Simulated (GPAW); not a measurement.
# MgO (Periclase): what the settings do to the optical spectrum

Aim: to see which settings the spectrum of MgO (Periclase) depends on, and what each costs. The cell comes from an older database entry, whose edges can differ from later determinations, mostly by under a per cent.

Main program and level: GPAW 26.7.0; DFT, PBE, plane-wave PAW (GPAW data sets), scalar-relativistic, RPA, optical limit.

The database entry behind the starting cell differs from later determinations by our own check (about 0.1 % long), so it need not match the best structure at ambient conditions.

### 1. Set-up

It takes space group Fm-3m (No. 225, cubic). The conventional cell has a = 4.217 Å, b = 4.217 Å, c = 4.217 Å, α = 90.00°, β = 90.00°, γ = 90.00°. Nearest to Mg lie 6 O at 2.11 Å. Nearest to O lie 6 Mg at 2.11 Å. Farther neighbours and most contacts between anions are not listed.

### 2. Ground state

The self-consistent density comes first; it also tells whether there is a gap, which decides the occupations and the need for a Drude term.

This step: DFT, PBE, plane-wave PAW (GPAW data sets), scalar-relativistic, ground state (GPAW 26.7.0).

The input, gs.py:

```python
from ase import Atoms
from ase.dft.bandgap import bandgap
from gpaw import GPAW, PW, FermiDirac

atoms = Atoms(['Mg', 'O'],
              cell=[[0.000000000000, 2.108500000000, 2.108500000000],
                    [2.108500000000, 0.000000000000, 2.108500000000],
                    [2.108500000000, 2.108500000000, 0.000000000000]],
              scaled_positions=[[0.000000000000, 0.000000000000, 0.000000000000],
                                [0.500000000000, 0.500000000000, 0.500000000000]],
              pbc=[True, True, True])
atoms.calc = GPAW(mode=PW(550), xc='PBE', kpts={'size': (10, 10, 10), 'gamma': True},
                  occupations=FermiDirac(0.05), maxiter=150, txt='gs.txt')
print('energy (eV)', atoms.get_potential_energy())
print('Fermi level (eV)', atoms.calc.get_fermi_level())
print('valence electrons', atoms.calc.get_number_of_electrons())
print('gap (eV)', bandgap(atoms.calc, output=None)[0])
print('direct gap (eV)', bandgap(atoms.calc, direct=True, output=None)[0])
atoms.calc.write('gs.gpw')
```

Run with:

```sh
$ OMP_NUM_THREADS=1 python gs.py
```

Numbers of over 12 decimals in the logs are rounded to 6 here.

What it wrote:

```text
__  _  _
 | _ |_)|_||  |
 |__||  | ||/\| - 26.7.0

Versions:
  Python: 3.12.14
  ASE:    3.29.0
  Numpy:  2.5.5
  Scipy:  1.18.1
  Libxc:  7.0.0

Input parameters:
  mode=PW(ecut=550.0),
  kpts=MonkhorstPack(size=(10, 10, 10), gamma=True),
  maxiter=150,
  occupations=Occupations(name='fermi-dirac', width=0.05, fixmagmom=False),
  xc=XC(name='PBE')

Diagonalizing LCAO Hamiltonian
Converting LCAO to pw mode

[...]
|          1 |       -34.298 |     2.000 |
|          2 |       -34.298 |     2.000 |
[...]
|         10 |        29.145 |     0.000 |
|         11 |        29.145 |     0.000 |

Gap: 4.715 eV
Transition (v -> c):
  (s=0, k=0, n=7, [0.00, 0.00, 0.00]) -> (s=0, k=0, n=8, [0.00, 0.00, 0.00])
No difference between direct/indirect transitions

--- standard output ---
energy (eV) -12.015066
Fermi level (eV) 5.820911
valence electrons 16.0
gap (eV) 4.715153
direct gap (eV) 4.715153
[key lines of the parts left out:]
Converged in 8 steps
Free energy:     -12.015066
dipole moment: (-6.047628, -6.047628, -6.047628)  # |e|*Ang
```

The job ended after 15 s (1 thread of Arm Neoverse N1, shared host; peak memory 0.13 GiB).

Numbers from this step:

| Property | Result |
| --- | --- |
| energy | -12.02 eV |
| Fermi energy | 5.821 eV |
| gap on the k-mesh | 4.715 eV |
| direct gap on the mesh | 4.715 eV |
| electrons | 16 |

There is a gap, 4.72 eV on this mesh (points off the mesh can give less), so no carriers' term is needed.

### 3. Bands for the response

At the fixed density, many empty bands are solved on the mesh of the response, since the spectrum sums over them.

This step: DFT, PBE, plane-wave PAW (GPAW data sets), scalar-relativistic, bands at fixed density (GPAW 26.7.0).

The input, nscf.py:

```python
from ase.dft.bandgap import bandgap
from gpaw import GPAW, FermiDirac

calc = GPAW('gs.gpw').fixed_density(kpts={'size': (17, 17, 17), 'gamma': True}, nbands=28, convergence={'bands': 22},
                                    occupations=FermiDirac(0.001), txt='nscf.txt')
print('gap (eV)', bandgap(calc, output=None)[0])
print('direct gap (eV)', bandgap(calc, direct=True, output=None)[0])
print('top band over the Fermi level (eV)', min(calc.get_eigenvalues(kpt=k)[21] for k in range(len(calc.get_ibz_k_points()))) - calc.get_fermi_level())
calc.write('full.gpw', mode='all')
```

Run with:

```sh
$ OMP_NUM_THREADS=1 python nscf.py
```

What it wrote:

```text
Diagonalizing LCAO Hamiltonian
Converting LCAO to pw mode
convergence criteria:
- Maximum integral of absolute [eigenst]ate change: 4e-08 eV^2 / valence electron
maximum number of iterations: 150

SCF iterations
|iter     |      energy | eigst |  dens |
|iter:   1||             | +3.06 |       |
|iter:   2||             | +1.22 |       |
|iter:   3||             | -0.43 |       |
|iter:   4||             | -2.56 |       |
|iter:   5||             | -4.05 |       |
|iter:   6||             | -6.14 |       |
|iter:   7||             | -7.38 |       |
|iter:   8||             | -8.10c|       |
SCF steps: 8
  __  _  _
 | _ |_)|_||  |
 |__||  | ||/\| - 26.7.0

Versions:
  Python: 3.12.14
  ASE:    3.29.0
  Numpy:  2.5.5
  Scipy:  1.18.1
  Libxc:  7.0.0

Input parameters:
  mode=PW(ecut=550.0),
  convergence={'bands': 22},
  gpts=array([18, 18, 18]),
  kpts=MonkhorstPack(size=(17, 17, 17), gamma=True),
  maxiter=150,
  nbands=28,
  occupations=Occupations(name='fermi-dirac', width=0.001, fixmagmom=False),
  parallel={},
  xc=XC(name='PBE')

--- standard output ---
gap (eV) 4.715153
direct gap (eV) 4.715153
top band over the Fermi level (eV) 36.542055
```

Elapsed: 83 s, on 1 thread; peak memory 0.19 GiB.

### 4. Dielectric function, RPA

Local fields let the induced charge screen the field inside the cell, which as a rule lowers ε, most along directions where the density is uneven.

This step: DFT, PBE, plane-wave PAW (GPAW data sets), scalar-relativistic, RPA, optical limit (GPAW 26.7.0).

The input, df.py:

```python
from gpaw.response.df import DielectricFunction

df = DielectricFunction('full.gpw', frequencies={'type': 'nonlinear', 'domega0': 0.03, 'omega2': 8},
                        ecut=70,
                        eta=0.12,
                        nbands=22,
                        txt='df.txt')
for direction in ['x']:
    df.get_dielectric_function(xc='RPA', direction=direction, filename=f'df_{direction}.csv')
```

Run with:

```sh
$ OMP_NUM_THREADS=1 python df.py
```

What it wrote:

```text
Using integrator: PointIntegrator
NonLinearFrequencyDescriptor(from 0.000 to 119.164 eV, 555 points)
Nonperiodic BCs:  [False False False]
Using integrator: PointIntegrator
NonLinearFrequencyDescriptor(from 0.000 to 119.164 eV, 555 points)
Nonperiodic BCs:  [False False False]

Calculating chi0 body with:
    Ground state adapter containing:
    Number of spins: 1
    Number of kpoints: 4913
    Number of irreducible kpoints: 165
    Number of completely occupied states: 8
    Number of partially occupied states: 8

    Linear response parametrization:
    q_c: [0.0, 0.0, 0.0]
[...]
Calculating chi0 optical extensions with:
    Ground state adapter containing:
    Number of spins: 1
    Number of kpoints: 4913
    Number of irreducible kpoints: 165
    Number of completely occupied states: 8
    Number of partially occupied states: 8

    Linear response parametrization:
    Number of frequency points: 555
    Planewave cutoff: 70.0
    Number of bands: 22
    Number of planewaves: 27
    Broadening (eta): 0.12
Integrating chi0 head and wings.

Symmetries of q_c:
    Direct symmetries (Uq -> q): 48
    Indirect symmetries (TUq -> q): 0
In total 48 allowed symmetries.

165 groups of equivalent kpoints. 96.641563% reduction.

Integral kind: spectral function wings
```

The job ended after 18 s (1 thread; peak memory 0.22 GiB).

This step gave:

| Quantity | Value |
| --- | --- |
| electronic dielectric constant ε∞, mean over x, y and z (by symmetry where fewer were run) | 3.025 |
| main peak of Im epsilon, first axis | 11.16 eV |

The Im ε, E ∥ x has structure finer than the step of the table below, so its rows give means over 0.5 eV, whole bins alone (the curve runs from 0 to 14.0 eV). Peaks (eV: height): 8.77: 3.49, 11.18: 4.87.

Values under the direct gap are tails of Lorentzian lines. Im ε, E ∥ x against photon energy; means over each step:

| photon energy (eV) | Im ε, E ∥ x |
| --- | --- |
| 0.5 | 0.00239 |
| 1.0 | 0.00491 |
| 1.5 | 0.00769 |
| 2.0 | 0.0109 |
| 2.5 | 0.0150 |
| 3.0 | 0.0205 |
| 3.5 | 0.0288 |
| 4.0 | 0.0448 |
| 4.5 | 0.114 |
| 5.0 | 0.464 |
| 5.5 | 0.793 |
| 6.0 | 0.890 |
| 6.5 | 1.05 |
| 7.0 | 1.28 |
| 7.5 | 1.39 |
| 8.0 | 1.82 |
| 8.5 | 2.72 |
| 9.0 | 3.15 |
| 9.5 | 2.92 |
| 10.0 | 2.61 |
| 10.5 | 3.19 |
| 11.0 | 4.29 |
| 11.5 | 3.66 |
| 12.0 | 2.93 |
| 12.5 | 2.35 |
| 13.0 | 2.22 |
| 13.5 | 1.68 |

### 5. Scissors of 2 eV

A scissors shift moves all empty bands up rigidly, as a cheap stand-in for the quasiparticle correction.

df.py: that of step 4 with these lines changed.

```diff
@@ -6,2 +6,3 @@
                         nbands=22,
+                        eshift=2,
                         txt='df.txt')
```

Run with:

```sh
$ OMP_NUM_THREADS=1 python df.py
```

What it wrote:

```text
Using integrator: PointIntegrator
NonLinearFrequencyDescriptor(from 0.000 to 119.164 eV, 555 points)
Nonperiodic BCs:  [False False False]
Using integrator: PointIntegrator
NonLinearFrequencyDescriptor(from 0.000 to 119.164 eV, 555 points)
Nonperiodic BCs:  [False False False]

Calculating chi0 body with:
    Ground state adapter containing:
    Number of spins: 1
    Number of kpoints: 4913
    Number of irreducible kpoints: 165
    Number of completely occupied states: 8
    Number of partially occupied states: 8

    Linear response parametrization:
    q_c: [0.0, 0.0, 0.0]
[...]
Calculating chi0 optical extensions with:
    Ground state adapter containing:
    Number of spins: 1
    Number of kpoints: 4913
    Number of irreducible kpoints: 165
    Number of completely occupied states: 8
    Number of partially occupied states: 8

    Linear response parametrization:
    Number of frequency points: 555
    Planewave cutoff: 70.0
    Number of bands: 22
    Number of planewaves: 27
    Broadening (eta): 0.12
Integrating chi0 head and wings.

Symmetries of q_c:
    Direct symmetries (Uq -> q): 48
    Indirect symmetries (TUq -> q): 0
In total 48 allowed symmetries.

165 groups of equivalent kpoints. 96.641563% reduction.

Integral kind: spectral function wings
```

The job ended after 18 s (1 thread; peak memory 0.22 GiB).

This step gave:

| Item | Value |
| --- | --- |
| electronic dielectric constant ε∞, mean over x, y and z (by symmetry where fewer were run) | 2.725 |
| main peak of Im epsilon, first axis | 13.16 eV |

The Im ε has structure finer than the step of the table below, so its rows give means over 0.5 eV, whole bins alone (the curve runs from 0 to 14.0 eV). Peaks (eV: height): base run 8.77: 3.49, 11.18: 4.87; scissors of 2 eV 10.74: 3.52, 13.17: 4.87.

The runs together. Table of Im ε by photon energy; means over each step:

| photon energy (eV) | base run | scissors of 2 eV |
| --- | --- | --- |
| 0.5 | 0.00239 | 0.00128 |
| 1.0 | 0.00491 | 0.00259 |
| 1.5 | 0.00769 | 0.00397 |
| 2.0 | 0.0109 | 0.00547 |
| 2.5 | 0.0150 | 0.00715 |
| 3.0 | 0.0205 | 0.00908 |
| 3.5 | 0.0288 | 0.0114 |
| 4.0 | 0.0448 | 0.0142 |
| 4.5 | 0.114 | 0.0179 |
| 5.0 | 0.464 | 0.0231 |
| 5.5 | 0.793 | 0.0312 |
| 6.0 | 0.890 | 0.0471 |
| 6.5 | 1.05 | 0.116 |
| 7.0 | 1.28 | 0.466 |
| 7.5 | 1.39 | 0.792 |
| 8.0 | 1.82 | 0.893 |
| 8.5 | 2.72 | 1.05 |
| 9.0 | 3.15 | 1.28 |
| 9.5 | 2.92 | 1.39 |
| 10.0 | 2.61 | 1.83 |
| 10.5 | 3.19 | 2.73 |
| 11.0 | 4.29 | 3.16 |
| 11.5 | 3.66 | 2.93 |
| 12.0 | 2.93 | 2.62 |
| 12.5 | 2.35 | 3.20 |
| 13.0 | 2.22 | 4.29 |
| 13.5 | 1.68 | 3.68 |

ε∞ goes from 3.02 to 2.73, at about the same cost with the bands' step included (this step alone took 18 s, against 18 s).

### 6. Scissors of 3 eV

df.py: that of step 5 with these lines changed.

```diff
@@ -6,3 +6,3 @@
                         nbands=22,
-                        eshift=2,
+                        eshift=3,
                         txt='df.txt')
```

Run with:

```sh
$ OMP_NUM_THREADS=1 python df.py
```

What it wrote:

```text
Using integrator: PointIntegrator
NonLinearFrequencyDescriptor(from 0.000 to 119.164 eV, 555 points)
Nonperiodic BCs:  [False False False]
Using integrator: PointIntegrator
NonLinearFrequencyDescriptor(from 0.000 to 119.164 eV, 555 points)
Nonperiodic BCs:  [False False False]

Calculating chi0 body with:
    Ground state adapter containing:
    Number of spins: 1
    Number of kpoints: 4913
    Number of irreducible kpoints: 165
    Number of completely occupied states: 8
    Number of partially occupied states: 8

    Linear response parametrization:
    q_c: [0.0, 0.0, 0.0]
[...]
Calculating chi0 optical extensions with:
    Ground state adapter containing:
    Number of spins: 1
    Number of kpoints: 4913
    Number of irreducible kpoints: 165
    Number of completely occupied states: 8
    Number of partially occupied states: 8

    Linear response parametrization:
    Number of frequency points: 555
    Planewave cutoff: 70.0
    Number of bands: 22
    Number of planewaves: 27
    Broadening (eta): 0.12
Integrating chi0 head and wings.

Symmetries of q_c:
    Direct symmetries (Uq -> q): 48
    Indirect symmetries (TUq -> q): 0
In total 48 allowed symmetries.

165 groups of equivalent kpoints. 96.641563% reduction.

Integral kind: spectral function wings
```

The job ended after 18 s (1 thread; peak memory 0.22 GiB).

Read-outs, printed or worked out from the files:

* electronic dielectric constant ε∞, mean over x, y and z (by symmetry where fewer were run): 2.610

The Im ε has structure finer than the step of the table below, so its rows give means over 0.5 eV, whole bins alone (the curve runs from 0 to 14.0 eV). Peaks (eV: height): base run 8.77: 3.49, 11.18: 4.87; scissors of 3 eV 11.71: 3.46.

The runs together. The Im ε by photon energy; means over each step:

| photon energy (eV) | base run | scissors of 3 eV |
| --- | --- | --- |
| 0.5 | 0.00239 | 9.9e-4 |
| 1.0 | 0.00491 | 0.00199 |
| 1.5 | 0.00769 | 0.00304 |
| 2.0 | 0.0109 | 0.00416 |
| 2.5 | 0.0150 | 0.00539 |
| 3.0 | 0.0205 | 0.00675 |
| 3.5 | 0.0288 | 0.00830 |
| 4.0 | 0.0448 | 0.0101 |
| 4.5 | 0.114 | 0.0123 |
| 5.0 | 0.464 | 0.0151 |
| 5.5 | 0.793 | 0.0187 |
| 6.0 | 0.890 | 0.0239 |
| 6.5 | 1.05 | 0.0319 |
| 7.0 | 1.28 | 0.0477 |
| 7.5 | 1.39 | 0.117 |
| 8.0 | 1.82 | 0.466 |
| 8.5 | 2.72 | 0.791 |
| 9.0 | 3.15 | 0.895 |
| 9.5 | 2.92 | 1.05 |
| 10.0 | 2.61 | 1.28 |
| 10.5 | 3.19 | 1.40 |
| 11.0 | 4.29 | 1.83 |
| 11.5 | 3.66 | 2.73 |
| 12.0 | 2.93 | 3.16 |
| 12.5 | 2.35 | 2.93 |
| 13.0 | 2.22 | 2.62 |
| 13.5 | 1.68 | 3.21 |

ε∞ goes from 3.02 to 2.61, at about the same cost with the bands' step included (this step alone took 18 s, against 18 s).

### 7. ALDA kernel

The adiabatic LDA kernel adds short-range exchange and correlation to the response; in crystals it binds no excitons.

This step: DFT, PBE, plane-wave PAW (GPAW data sets), scalar-relativistic, linear-response TDDFT with the ALDA kernel, optical limit (GPAW 26.7.0).

The input, df.py:

```python
from gpaw.response.df import DielectricFunction

df = DielectricFunction('full.gpw', frequencies={'type': 'nonlinear', 'domega0': 0.03, 'omega2': 8},
                        ecut=70,
                        eta=0.12,
                        nbands=22,
                        txt='df.txt')
for direction in ['x']:
    df.get_dielectric_function(xc='ALDA', direction=direction, filename=f'df_{direction}.csv')
```

Run with:

```sh
$ OMP_NUM_THREADS=1 python df.py
```

What it wrote:

```text
Using integrator: PointIntegrator
NonLinearFrequencyDescriptor(from 0.000 to 119.164 eV, 555 points)
Nonperiodic BCs:  [False False False]
Using integrator: PointIntegrator
NonLinearFrequencyDescriptor(from 0.000 to 119.164 eV, 555 points)
Nonperiodic BCs:  [False False False]

Calculating chi0 body with:
    Ground state adapter containing:
    Number of spins: 1
    Number of kpoints: 4913
    Number of irreducible kpoints: 165
    Number of completely occupied states: 8
    Number of partially occupied states: 8

    Linear response parametrization:
    q_c: [0.0, 0.0, 0.0]
[...]
Calculating chi0 optical extensions with:
    Ground state adapter containing:
    Number of spins: 1
    Number of kpoints: 4913
    Number of irreducible kpoints: 165
    Number of completely occupied states: 8
    Number of partially occupied states: 8

    Linear response parametrization:
    Number of frequency points: 555
    Planewave cutoff: 70.0
    Number of bands: 22
    Number of planewaves: 27
    Broadening (eta): 0.12
Integrating chi0 head and wings.

Symmetries of q_c:
    Direct symmetries (Uq -> q): 48
    Indirect symmetries (TUq -> q): 0
In total 48 allowed symmetries.

165 groups of equivalent kpoints. 96.641563% reduction.

Integral kind: spectral function wings
```

It took 19 s on 1 thread; peak memory 0.31 GiB.

Read-outs, printed or worked out from the files:

- electronic dielectric constant ε∞, mean over x, y and z (by symmetry where fewer were run): 3.107
- main peak of Im epsilon, first axis: 11.12 eV

The Im ε has structure finer than the step of the table below, so its rows give means over 0.5 eV, whole bins alone (the curve runs from 0 to 14.0 eV). Peaks (eV: height): base run 8.77: 3.49, 11.18: 4.87; ALDA kernel 8.70: 3.84, 11.10: 4.97.

The runs together. Table of Im ε by photon energy; means over each step:

| photon energy (eV) | base run | ALDA kernel |
| --- | --- | --- |
| 0.5 | 0.00239 | 0.00255 |
| 1.0 | 0.00491 | 0.00522 |
| 1.5 | 0.00769 | 0.00819 |
| 2.0 | 0.0109 | 0.0117 |
| 2.5 | 0.0150 | 0.0160 |
| 3.0 | 0.0205 | 0.0218 |
| 3.5 | 0.0288 | 0.0308 |
| 4.0 | 0.0448 | 0.0479 |
| 4.5 | 0.114 | 0.121 |
| 5.0 | 0.464 | 0.493 |
| 5.5 | 0.793 | 0.846 |
| 6.0 | 0.890 | 0.962 |
| 6.5 | 1.05 | 1.13 |
| 7.0 | 1.28 | 1.40 |
| 7.5 | 1.39 | 1.53 |
| 8.0 | 1.82 | 2.04 |
| 8.5 | 2.72 | 3.05 |
| 9.0 | 3.15 | 3.37 |
| 9.5 | 2.92 | 3.07 |
| 10.0 | 2.61 | 2.73 |
| 10.5 | 3.19 | 3.38 |
| 11.0 | 4.29 | 4.49 |
| 11.5 | 3.66 | 3.57 |
| 12.0 | 2.93 | 2.86 |
| 12.5 | 2.35 | 2.33 |
| 13.0 | 2.22 | 2.20 |
| 13.5 | 1.68 | 1.69 |

ε∞ goes from 3.02 to 3.11 and the main peak goes from 11.2 to 11.1 eV, at about the same cost with the bands' step included (this step alone took 19 s, against 18 s).

[end of part 1 of 2]

[Machine, clock and banner lines and Python warnings are left out of the logs.]

[Logs are printed without paths, hosts, clocks, repeated set-up lines and the standing remarks that a program may print on its own settings, such as how far it seeks lower states.]

[Hosts, paths, dates, database ids (printed as entryN), source tags and the programs' standing remarks are cut or masked in the printed files.]
